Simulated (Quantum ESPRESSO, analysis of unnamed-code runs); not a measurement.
# LiBr (Fm-3m):V_Br (+1/0), one setting at a time (Quantum ESPRESSO)

Aim: to see which settings move the relaxation energy of charge 0 of V_Br in LiBr (Fm-3m) at charge +1/0, by how much and at what price.

Plane-wave DFT in Quantum ESPRESSO 7.5 at the zone centre of each supercell, on GBRV ultrasoft potentials unless a row says otherwise, each set-up with its own host cell. Two charge states are relaxed and solved on the line between their minima. Times come from shared hosts of several kinds and count the points of the line alone, without the relaxations, which can cost more. These are calculated values, not measurements.

The structures are local minima reached from one kind of start; other sites or distortions can lie lower, and none is compared here.

### 1. Size of the cell

Images of the defect overlap, and the zone centre samples the host's bands coarsely; both fade as cells grow, though unevenly, since the sampling depends on the cell's shape. All at PBE, 45 Ry.

```tsv
host atoms (repeat)	ΔQ (amu½ Å)	relaxation, +1 (eV)	relaxation, 0 (eV)	wall time × threads	note
32 (9.5 Å)	1.81	0.438	0.231	3.3 min × 4, 8 points	
54 (11.7 Å)	2.73	0.668	0.388	14 min × 4, 10 points	
64 (11.0 Å)	2.58	0.635	0.345	14 min × 4, 8 points
```

Over cells of 32 to 64 atoms the relaxation energy of charge 0 lies between 0.231 and 0.388 eV, ends at 0.345 and is still moving by 0.043 eV between the last two steps. It doesn't move in one direction.

### 2. Plane-wave cutoff

Host cell and all else are run anew at each cutoff; differences of energies settle sooner than total energies. 54 host atoms, PBE.

```tsv
cutoff (Ry), host volume an atom (Å³)	ΔQ (amu½ Å)	relaxation, +1 (eV)	relaxation, 0 (eV)	wall time × threads	note
25 (19.31)	2.69	0.725	0.483	4.8 min × 4, 10 points	
31 (20.63)	2.72	0.685	0.406	8.1 min × 4, 10 points	
38 (20.89)	2.73	0.669	0.389	9 min × 4, 10 points	
45 (20.90)	2.73	0.668	0.388	14 min × 4, 10 points	
58 (20.92)	2.72	0.668	0.387	22 min × 4, 10 points
```

Against the cutoff it is within about 0.02 eV of the last value from 31 Ry on. The lowest cutoff compared, 25 Ry, is off by 0.096 eV. Its host cell is 8 % smaller than at the highest, so the spread mixes the basis error with a changed crystal.

### 3. Functional

Each functional has its own host cell and relaxed structures. 54 host atoms.

```tsv
functional	ΔQ (amu½ Å)	relaxation, +1 (eV)	relaxation, 0 (eV)	wall time × threads	note
PBE	2.73	0.668	0.388	14 min × 4, 10 points	
LDA	2.52	0.586	0.389	11 min × 4, 10 points
```

The functionals span 0.002 eV, from PBE (0.388) to LDA (0.389).

### 4. Potentials

Other sets of potentials, each at the cutoff given and in its own relaxed host cell, with the same functional and 54 host atoms.

```tsv
potentials (cutoff in Ry; host volume an atom, Å³)	ΔQ (amu½ Å)	relaxation, +1 (eV)	relaxation, 0 (eV)	wall time × threads	note
JTH 2.0 PBE (36; 20.88)	2.71	0.674	0.391	6.3 min × 4, 8 points	
PseudoDojo 0.4.1 SR PBE standard (74; 20.90)	2.73	0.669	0.388	13 min × 4, 8 points	
GBRV 1.5 (45; 20.90)	2.73	0.668	0.388	14 min × 4, 10 points
```

In the relaxation energy of charge 0 the rows differ by up to 0.003 eV. The cutoffs of the other sets were not varied, so one may be too low; that error, in the host cell too, is part of the difference.

### 5. What came out

| Item | Value |
| --- | --- |
| relaxation energy of charge 0, largest cell compared (64 atoms, PBE) | 0.345 eV |
| spread over the cutoffs | 0.096 eV |
| spread over these functionals | 0.002 eV |
| spread over the potentials at these cutoffs | 0.003 eV |

In words: Among the rows shown, the relaxation energy of charge 0 spans, largest first: the cell (size and shape) (0.157 eV), the cutoff (0.096 eV), the potentials with their cutoffs (0.003 eV) and the local or semilocal functional (0.002 eV). Each range rests on a few rows, one of which can set it, so near ranges are not ranked by this. Relaxation energies come from uncorrected cell energies, and each relaxation had one start from small random displacements, which can miss a deeper distorted minimum. Where a charge stands at the other's structure its level can lie close to the next one and leak into it, which shifts the energy of that end. 1 more set-up of this series ran and is not shown (cell of 90 atoms): failed, did not pass the tests of state used here, repeated a row, stood alone in its kind, or finished and is held back. With them the ranges can be wider and the order can change.

Wall times in the study that this comes from, which may hold more runs than are used here (Quantum ESPRESSO's pw.x), on shared hosts:

| run | level | formula | atoms | charge | k-mesh | cutoff | hardware | runs | wall time |
| --- | --- | --- | --- | --- | --- | --- | --- | --- | --- |
| cell relaxation | PBE | LiBr | 2 | 0 | 7×7×7 | 421.8 eV to 1006.8 eV | 4 MPI ranks of Arm Neoverse V1 | 6 | 6.8 to 21 s each |
| relaxation of atoms | PBE | Li27Br26; Li32Br31 | 53 to 63 | +1 | – | 421.8 eV to 1006.8 eV | 4 MPI ranks of Arm Neoverse V1 | 6 | 6.5 to 20 min each |
| relaxation of atoms | PBE, spin-polarised | Li27Br26; Li32Br31 | 53 to 63 | 0 | – | 421.8 eV to 1006.8 eV | 4 MPI ranks of Arm Neoverse V1 | 6 | 10 to 25 min each |
| SCF | PBE | Li27Br26; Li32Br31 | 53 to 63 | +1 | – | 421.8 eV to 1006.8 eV | 4 MPI ranks of Arm Neoverse V1 | 27 | 28 s to 1.8 min each |
| SCF | PBE, spin-polarised | Li27Br26; Li32Br31 | 53 to 63 | 0 | – | 421.8 eV to 1006.8 eV | 4 MPI ranks of Arm Neoverse V1 | 27 | 51 s to 3.2 min each |
| cell relaxation | PBE | LiBr | 2 | 0 | 7×7×7 | 340.1 eV to 612.3 eV | 4 MPI ranks of Arm Neoverse V2 | 3 | 4.5 to 9.9 s each |
| relaxation of atoms | PBE | Li27Br26; Li16Br15 | 31 to 53 | +1 | – | 340.1 eV to 612.3 eV | 4 MPI ranks of Arm Neoverse V2 | 3 | 2.2 to 8.3 min each |
| relaxation of atoms | PBE, spin-polarised | Li27Br26; Li16Br15 | 31 to 53 | 0 | – | 340.1 eV to 612.3 eV | 4 MPI ranks of Arm Neoverse V2 | 3 | 4.1 to 8.7 min each |
| SCF | PBE | Li27Br26; Li16Br15 | 31 to 53 | +1 | – | 340.1 eV to 612.3 eV | 4 MPI ranks of Arm Neoverse V2 | 14 | 16 to 44 s each |
| SCF | PBE, spin-polarised | Li27Br26; Li16Br15 | 31 to 53 | 0 | – | 340.1 eV to 612.3 eV | 4 MPI ranks of Arm Neoverse V2 | 14 | 28 to 84 s each |
| cell relaxation | LDA | LiBr | 2 | 0 | 7×7×7 | 612.3 eV | 4 MPI ranks of Arm Neoverse V2 | 1 | 8.6 s |
| relaxation of atoms | LDA | Li27Br26 | 53 | +1 | – | 612.3 eV | 4 MPI ranks of Arm Neoverse V2 | 1 | 8.3 min |
| relaxation of atoms | LDA, spin-polarised | Li27Br26 | 53 | 0 | – | 612.3 eV | 4 MPI ranks of Arm Neoverse V2 | 1 | 11 min |
| SCF | LDA | Li27Br26 | 53 | +1 | – | 612.3 eV | 4 MPI ranks of Arm Neoverse V2 | 5 | 42 to 47 s each |
| SCF | LDA, spin-polarised | Li27Br26 | 53 | 0 | – | 612.3 eV | 4 MPI ranks of Arm Neoverse V2 | 5 | 76 to 99 s each |

[Logs are printed without paths, hosts, clocks, repeated set-up lines and the standing remarks that a program may print on its own settings, such as how far it seeks lower states.]

[Hosts, paths, dates, database ids (printed as entryN), source tags and the programs' standing remarks are cut or masked in the printed files.]
